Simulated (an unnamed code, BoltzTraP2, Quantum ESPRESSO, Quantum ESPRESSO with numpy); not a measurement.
**Quantum ESPRESSO and the unnamed code on the carriers of BN**

How far can the band-edge numbers of BN be trusted? Compute them twice, with different programs.

Method: DFT LDA, scalar-relativistic, plane waves, PseudoDojo norm-conserving pseudopotentials, in Quantum ESPRESSO 7.5 and the unnamed code.

This is a report of a sequence of runs, with most program output left out.

## (1) The structure

The structure is orthorhombic, space group Fmm2 (No. 42). The conventional cell has a = 2.490 Å, b = 6.495 Å, c = 4.306 Å, α = 90.00°, β = 90.00°, γ = 90.00°. Nearest to B lie 3 N at 1.44 Å. Nearest to N lie 3 B at 1.44 Å. Farther neighbours and most contacts between anions are not listed. That group holds within 0.01 Å; judged at 0.001 Å it is Cm (No. 8).

## (2) Ground state, Quantum ESPRESSO

The self-consistent density of the unstrained cell, on which its band runs build.

The input, scf.in:

```
&CONTROL
  calculation = 'scf'
  prefix      = 'x'
  outdir      = './tmp'
  pseudo_dir  = './pseudo'
  tprnfor     = .true.
  tstress     = .true.
/
&SYSTEM
  ibrav       = 0
  nat         = 2
  ntyp        = 2
  ecutwfc     = 84.0
  occupations = 'fixed'
  nbnd        = 6
/
&ELECTRONS
  conv_thr         = 1.0d-12
  mixing_beta      = 0.7
  electron_maxstep = 100
/
ATOMIC_SPECIES
 B      10.8100  B.upf
 N      14.0070  N.upf
CELL_PARAMETERS angstrom
     2.487321464   -0.002382553    0.002070078
    -1.238464110    2.157076971   -0.001900714
    -0.622002154   -1.079008877    3.247407109
ATOMIC_POSITIONS crystal
 B      0.002546216   0.002246162  -0.006595019
 N      0.336111181   0.668676235   0.993400019
K_POINTS automatic
 10 10 10 0 0 0
```

Run with:

```bash
$ OMP_NUM_THREADS=1 mpirun -n 4 pw.x -nk 4 -in scf.in > scf.out
```

Numbers from this step:

```
free energy                  : -365.2123 eV
energy per atom              : -182.6062 eV
volume per atom              : 8.707 Å³
pressure                     : 0.09467 GPa
gap on the ground-state mesh : 3.347 eV
```

At this level the gap is 3.35 eV on the k-mesh of the self-consistent run, which can miss the band edges.

## (3) Bands over the whole zone, Quantum ESPRESSO

Transport needs the bands over the whole zone. They are solved at fixed density on 8×8×8 points, with empty bands.

The input, nscf.in:

```
&CONTROL
  verbosity = 'high'
  calculation = 'nscf'
  prefix      = 'x'
  outdir      = './tmp'
  pseudo_dir  = './pseudo'
/
&SYSTEM
  nbnd = 12
  ibrav       = 0
  nat         = 2
  ntyp        = 2
  ecutwfc     = 84.0
  occupations = 'fixed'
/
&ELECTRONS
  diago_full_acc = .true.
  diago_thr_init = 1.0d-9
  conv_thr         = 1.0d-12
  mixing_beta      = 0.7
  electron_maxstep = 100
/
ATOMIC_SPECIES
 B      10.8100  B.upf
 N      14.0070  N.upf
CELL_PARAMETERS angstrom
     2.487321464   -0.002382553    0.002070078
    -1.238464110    2.157076971   -0.001900714
    -0.622002154   -1.079008877    3.247407109
ATOMIC_POSITIONS crystal
 B      0.002546216   0.002246162  -0.006595019
 N      0.336111181   0.668676235   0.993400019
K_POINTS automatic
 8 8 8 0 0 0
```

Run with:

```bash
$ OMP_NUM_THREADS=1 mpirun -n 4 pw.x -nk 4 -in nscf.in > nscf.out
```

This step gave:

| Property | Result |
| --- | --- |
| gap on the band mesh | 3.254 eV |

## (4) Effective masses, Quantum ESPRESSO

Central differences along 13 directions give the curvature at each extremum. Two step lengths are used, which the caption names.

bands.in, as its differences from nscf.in of step 3:

```diff
@@ -2,3 +2,3 @@
   verbosity = 'high'
-  calculation = 'nscf'
+  calculation = 'bands'
   prefix      = 'x'
@@ -32,3 +32,12 @@
  N      0.336111181   0.668676235   0.993400019
-K_POINTS automatic
- 8 8 8 0 0 0
+K_POINTS crystal
+ 106
+  -0.500000000 -0.500000000 -0.500000000 1
+  -0.484165220 -0.507884307 -0.503959789 1
+  -0.500015168 -0.486267621 -0.506869184 1
+  -0.499986821 -0.500012100 -0.479326364 1
+  -0.488813845 -0.495864789 -0.507657240 1
+  -0.488792394 -0.515285305 -0.497942747 1
+  -0.488793801 -0.505583603 -0.488181526 1
+  -0.488812438 -0.505566491 -0.517418462 1
+      [... 98 more points cut here ...]
```

Run with:

```bash
$ OMP_NUM_THREADS=1 mpirun -n 4 pw.x -nk 4 -in bands.in > bands.out
```

This step gave:

```
gap                             : 3.245 eV
least direct gap at the extrema : 5.038 eV
```

Principal masses from central differences at 0.008 and 0.03 1/Å; none where several bands meet, where no mass tensor could be fitted or where the gap at the point is too small for a parabola; 0.04 and 0.08 1/Å away from Γ, where the plane-wave count jumps with k. Band extrema:

| band | point | k1 | k2 | k3 | valleys in the zone | degeneracy | E - E_VBM (eV) | direct gap there (eV) | m1 (m_e) | m2 (m_e) | m3 (m_e) | DOS mass of one valley (m_e) | conductivity mass (m_e) | non-parabolicity (1/eV) |
| --- | --- | --- | --- | --- | --- | --- | --- | --- | --- | --- | --- | --- | --- | --- |
| conduction | Y_2 | -0.5 | -0.5 | 0.5 | 1 | 1 | 3.245 | 5.175 | 0.212 | 0.737 | 2.29 | 0.71 | 0.46 | - |
| valence | (-0.63,0.37,0.13) | 0.366 | 0.366 | 0.134 | 2 | 1 | 0 | 5.038 | 0.652 | 0.792 | 1.8 | 0.977 | 0.896 | - |

Cartesian directions of the cell. Directional masses, by row:

| band | point | branch from the edge | offset from the edge (eV) | m along 100 (m_e) | m along 010 (m_e) | m along 001 (m_e) | m along 110 (m_e) | m along 101 (m_e) | m along 011 (m_e) | m along 111 (m_e) |
| --- | --- | --- | --- | --- | --- | --- | --- | --- | --- | --- |
| conduction | Y_2 | 1 | 0 | 0.274 | 0.659 | 0.738 | 1.39 | 0.4 | 0.695 | 1.07 |
| valence | (-0.63,0.37,0.13) | 1 | 0 | 0.683 | 0.752 | 1.81 | 0.78 | 0.982 | 1.07 | 0.961 |

The refined gap is 3.245 eV, 102 meV under the value on the ground-state mesh, which misses an extremum.

## (5) Transport from the interpolated bands, Quantum ESPRESSO

The bands are interpolated by star functions and summed on a fine mesh. With rigid bands and one relaxation time τ, the Seebeck coefficient is free of τ and the conductivities scale with it.

This step: DFT LDA, scalar-relativistic, plane waves, PseudoDojo norm-conserving pseudopotentials (Quantum ESPRESSO with numpy post-processing).

Numbers from this step:

| Quantity | Value |
| --- | --- |
| hole density-of-states mass at 300 K | 1.31 m_e, all valleys |
| electron density-of-states mass at 300 K | 0.665 m_e, all valleys; rough where light |
| gap used | 3.245 eV |

Mean of the diagonal. Table of Seebeck coefficient by n-type doping:

| n-type doping (cm^-3) | 600 K (μV/K) | 900 K (μV/K) |
| --- | --- | --- |
| 1.0e17 | - | -786 |
| 1.0e18 | - | -588 |
| 3.0e18 | - | -493 |
| 1.0e19 | - | -390 |
| 3.0e19 | - | -298 |
| 1.0e20 | - | -202 |
| 3.0e20 | - | - |
| 1.0e21 | -43.7 | -68.6 |

Mean of the diagonal. The Seebeck coefficient by p-type doping:

| p-type doping (cm^-3) | 600 K (μV/K) | 900 K (μV/K) |
| --- | --- | --- |
| 1.0e17 | 838 | 902 |
| 1.0e18 | 639 | 703 |
| 3.0e18 | 545 | 609 |
| 1.0e19 | 442 | 505 |
| 3.0e19 | 348 | 412 |
| 1.0e20 | 250 | 311 |
| 3.0e20 | - | 225 |
| 1.0e21 | 100 | 146 |

Settings: bands on 8×8×8 points, 1434 star functions (5 a point), sums on 60×60×40; no shift of the gap.

The thermal density-of-states mass of electrons, 0.67 mₑ, agrees with 0.71 mₑ from the curvature and the valley count.

## (6) Deformation potentials, Quantum ESPRESSO

Levels of different cells share no zero. Differences between bands need none; single edges are taken against the potential at the nuclei.

Central differences at +-0.01; hydro per unit volume strain; mean over a degenerate set; potential at the nuclei: smooth potential under a Gaussian of 0.2 Å, mean over atoms; neither reference gives absolute potentials. Deformation, by row:

| strain | band | point | kx (Å⁻¹) | ky (Å⁻¹) | kz (Å⁻¹) | dE/d(strain), from the electrostatic potential at the nuclei (eV) | the same from the deepest semicore band (eV) | lowest branch less the mean (eV) | highest branch less the mean (eV) |
| --- | --- | --- | --- | --- | --- | --- | --- | --- | --- |
| xx | conduction | Y_2 | -1.262 | 0.731 | -0.966 | 0.034 | - | - | - |
| xx | valence | (-0.63,0.37,0.13) | -0.923 | 1.316 | 0.001 | 5.61 | - | - | - |

## (7) Zone-centre phonons and dielectric response, Quantum ESPRESSO

The response to fields and displacements at Γ gives ε∞, the Born charges and the optical modes.

This step: DFT LDA, scalar-relativistic, plane waves, PseudoDojo norm-conserving pseudopotentials (Quantum ESPRESSO 7.5).

The input, ph.in:

```
phonons
&INPUTPH
  prefix = 'x'
  outdir = './tmp'
  fildyn = 'g.dyn'
  tr2_ph = 1.0d-16
  epsil  = .true.
/
0.000000000 0.000000000 0.000000000
```

scf.in is that of step 2.

Run with:

```bash
$ OMP_NUM_THREADS=1 mpirun -n 4 ph.x -nk 4 -in ph.in > ph.out
```

Numbers from this step:

| Quantity | Value |
| --- | --- |
| Γ frequencies | -2.15, -1.49, -1.35, 766.1, 1388, 1389 cm⁻¹ (negative: imaginary), no sum rule, no LO-TO term |
| Γ symmetry | A I+R, A I+R, A I+R, A I+R, A I+R, A I+R |

ε∞:

```
 4.89 -0.01  0.00
-0.01  4.88  0.00
 0.00  0.00  2.76
```

Born charge (rows field, columns displacement), before the sum rule (e), principal values of the symmetric part by kind of site:

| atom | atoms with these values | low | middle | high | mean |
| --- | --- | --- | --- | --- | --- |
| B1 | 1 | 0.75 | 2.68 | 2.69 | 2.04 |
| N2 | 1 | -2.69 | -2.68 | -0.75 | -2.04 |

In full for B1:

```
2.68 0.00 0.00
0.00 2.69 0.00
0.00 0.00 0.75
```

Normalised displacements of the dynamical-matrix file; no sum rule. The modes at Γ (shares of kinetic energy by element, %):

| mode | frequency (cm⁻¹) | symmetry | B % | N % |
| --- | --- | --- | --- | --- |
| 1 | -2.2 | A I+R | 44 | 56 |
| 2 | -1.5 | A I+R | 44 | 56 |
| 3 | -1.3 | A I+R | 44 | 56 |
| 4 | 766.1 | A I+R | 56 | 44 |
| 5 | 1388.3 | A I+R | 56 | 44 |
| 6 | 1388.9 | A I+R | 56 | 44 |

Displacements in mode 4 (766.1 cm⁻¹), the largest set to 1:
```
B1   0.00  0.00  1.00
N2   0.00  0.00 -0.77
```

Displacements in mode 6 (1388.9 cm⁻¹), the largest set to 1:
```
B1  -0.58 -1.00  0.00
N2   0.45  0.77  0.00
```

The principal values of the ε∞ are 2.76, 4.87 and 4.90. Mean Born charge (rows field, columns displacement), before the sum rule: B1 2.04, N2 -2.04 e.

## (8) Modes, infrared intensities and the static constant, Quantum ESPRESSO

The dynamical matrix is diagonalised with the sum rule, and the modes' dipoles give the ionic part of the static constant.

The input, dynmat.in:

```
&INPUT
  fildyn = 'g.dyn'
  asr    = 'simple'
  fileig = 'dynmat.eig'
  lperm  = .true.
/
```

Run with:

```bash
$ dynmat.x -in dynmat.in > dynmat.out
```

Numbers from this step:

```yaml
frequencies: 0, 0, 0, 766.1, 1388, 1389 cm⁻¹
```

Unit eigenvectors of the mass-weighted matrix after the sum rule; no LO-TO term. Modes at Γ, with each element's share of the kinetic energy:

| mode | frequency (cm⁻¹) | symmetry | B % | N % |
| --- | --- | --- | --- | --- |
| 1 | 0.0 | A I+R | 44 | 56 |
| 2 | 0.0 | A I+R | 44 | 56 |
| 3 | 0.0 | A I+R | 44 | 56 |
| 4 | 766.1 | A I+R | 56 | 44 |
| 5 | 1388.3 | A I+R | 56 | 44 |
| 6 | 1388.9 | A I+R | 56 | 44 |

Each mode apart, no LO-TO term. Infrared lines, with heights relative to the strongest:

| position (cm⁻¹) | label | IR intensity, relative |
| --- | --- | --- |
| 766 | A I+R | 7.7 |
| 1388 | A I+R | 100 |
| 1389 | A I+R | 100 |

ε₀ (ions relaxed, fixed cell):

```
 6.62 -0.01  0.00
-0.01  6.61  0.00
 0.00  0.00  3.20
```

The highest mode in this list at Γ, 1388.9 cm⁻¹, has its largest share on B (56 % of the kinetic energy). The infrared spectrum is led by the line at 1389 cm⁻¹ (A I+R), followed by 1388 (A I+R) and 766 (A I+R).

## (9) Bands over the whole zone, the unnamed code

This step: DFT LDA, scalar-relativistic, plane waves, PseudoDojo norm-conserving pseudopotentials (unnamed code).

The input, input.yaml:

```yaml
crystal:
  lattice:
    - [2.4873214636, -0.0023825532, 0.0020700778]
    - [-1.23846411, 2.1570769714, -0.0019007142]
    - [-0.6220021541, -1.0790088775, 3.2474071092]
  atoms:
    - { symbol: B, position: [0.002546216, 0.002246162, -0.006595019] }
    - { symbol: "N", position: [0.336111181, 0.668676235, 0.993400019] }
kpoints:
  mp_grid: { grid: [10, 10, 10] }
  band_path:
    path:
      - [[0.0, 0.0, 0.0], [0.37016831, 0.37016831, -0.37016831]]
      - [[-0.37016831, 0.62983169, -0.62983169], [-0.5, 0.5, -0.5], [0.0, 0.0, 0.0], [-0.5, 0.5, 0.0], [-0.29685644, 0.70314356, -0.20314356]]
      - [[0.29685644, 0.29685644, 0.20314356], [0.0, 0.0, 0.5], [0.0, 0.0, 0.0]]
      - [[0.0, 0.5, 0.0], [0.0, 0.0, 0.0], [0.0, 0.5, -0.5]]
    npoints: 8
hamiltonian:
  xc: lda
  pseudopotentials: { kind: nc, accuracy: standard }
scf:
  occupations: { method: gaussian, width: 0.01 }
  n_extra_bands: 8
output:
  eigenvalues: true
  boltztrap: { nscf_kmesh: [8, 8, 8] }
basis:
  ecutwfc: 1142.88
checkpoint:
  read: start.run
  write: ck
  compress: false
  write_wavefunctions: false
  write_every: 100000
```

Run with:

```bash
$ dft run input.yaml --threads 4 --pin off --max-ram 9216MiB --backend cpu --events-out ev --progress --plain --runs-dir out
```

It took 5.1 s on 4 threads; peak memory 0.46 GiB; 20 s of CPU time.

Numbers from this step:

```
free energy                         : -365.2100 eV
energy per atom                     : -182.6050 eV
direct gap on the ground-state mesh : 4.580 eV
```

Electronic bands along the path, in eV, zero at the Fermi level of the run; v1 is the highest filled band, c1 the lowest empty one:

| point | v2 | v1 | c1 | c2 |
| --- | --- | --- | --- | --- |
| Γ | -3.17 | -3.16 | 3.25 | 9.86 |
| halfway | -6.19 | -3.69 | 5.83 | 6.29 |
| C | -8.54 | -2.52 | 2.17 | 10.68 |
| jump to C2 | -8.54 | -2.52 | 2.17 | 10.68 |
| halfway | -6.96 | -3.23 | 1.84 | 9.61 |
| Y2 | -6.10 | -3.50 | 1.67 | 8.32 |
| halfway | -5.68 | -4.85 | 6.28 | 8.51 |
| Γ | -3.17 | -3.16 | 3.25 | 9.86 |
| halfway | -4.81 | -4.49 | 5.10 | 8.23 |
| M2 | -6.02 | -2.04 | 4.37 | 7.84 |
| halfway | -7.80 | -1.67 | 3.85 | 9.90 |
| D | -8.71 | -2.38 | 3.40 | 11.20 |
| jump to D2 | -8.71 | -2.38 | 3.40 | 11.20 |
| halfway | -6.59 | -5.39 | 7.00 | 10.25 |
| A | -3.21 | -3.15 | 8.42 | 9.79 |
| halfway | -3.19 | -3.16 | 5.78 | 9.88 |
| Γ | -3.17 | -3.16 | 3.25 | 9.86 |
| jump to L2 | -6.03 | -2.81 | 2.72 | 8.35 |
| halfway | -4.89 | -4.82 | 5.50 | 7.82 |
| Γ | -3.17 | -3.16 | 3.25 | 9.86 |
| halfway | -4.89 | -4.82 | 5.50 | 7.82 |
| V2 | -6.03 | -2.81 | 2.73 | 8.35 |

The path shows an indirect gap of 3.25 eV (valence top between M2 and D, conduction bottom at Y2). The least direct gap is 4.45 eV.

## (10) Effective masses, the unnamed code

input.yaml, the sections that differ from step 9:

```yaml
kpoints:
  mp_grid: { grid: [10, 10, 10] }
output:
  eigenvalues: true
  eigenstates:
    kpoints:
      - [-0.5, -0.5, -0.5]
      - [-0.496833044, -0.501576861, -0.500791958]
      - [-0.500003034, -0.497253524, -0.501373837]
      - [-0.499997364, -0.50000242, -0.495865273]
      - [-0.497762769, -0.499172958, -0.501531448]
      - [-0.497758479, -0.503057061, -0.499588549]
      - [-0.49775876, -0.501116721, -0.497636305]
      - [-0.497762488, -0.501113298, -0.503483692]
      [... 98 more points cut here ...]
# crystal, hamiltonian, scf, basis, checkpoint: as in step 9
```

It took 4.4 s on 4 threads; peak memory 0.46 GiB; 17 s of CPU time.

Principal masses from central differences at 0.008 and 0.03 1/Å; none where several bands meet, where no mass tensor could be fitted or where the gap at the point is too small for a parabola. Band extrema:

| band | point | k1 | k2 | k3 | valleys in the zone | degeneracy | E - E_VBM (eV) | direct gap there (eV) | m1 (m_e) | m2 (m_e) | m3 (m_e) | DOS mass of one valley (m_e) | conductivity mass (m_e) | non-parabolicity (1/eV) |
| --- | --- | --- | --- | --- | --- | --- | --- | --- | --- | --- | --- | --- | --- | --- |
| conduction | Y_2 | -0.5 | -0.5 | -0.5 | 1 | 1 | 3.245 | 5.175 | 0.211 | 0.737 | 2.3 | 0.71 | 0.459 | - |
| valence | (-0.63,0.37,0.13) | 0.366 | 0.366 | 0.134 | 2 | 1 | 0 | 5.038 | 0.652 | 0.791 | 1.8 | 0.976 | 0.895 | - |

[end of part 1 of 2]

[Launcher and loader lines and one remark on files are left out of these logs.]

[Logs are printed without paths, hosts, clocks, repeated set-up lines and the standing remarks that a program may print on its own settings, such as how far it seeks lower states.]

[Hosts, paths, dates, database ids (printed as entryN), source tags and the programs' standing remarks are cut or masked in the printed files.]
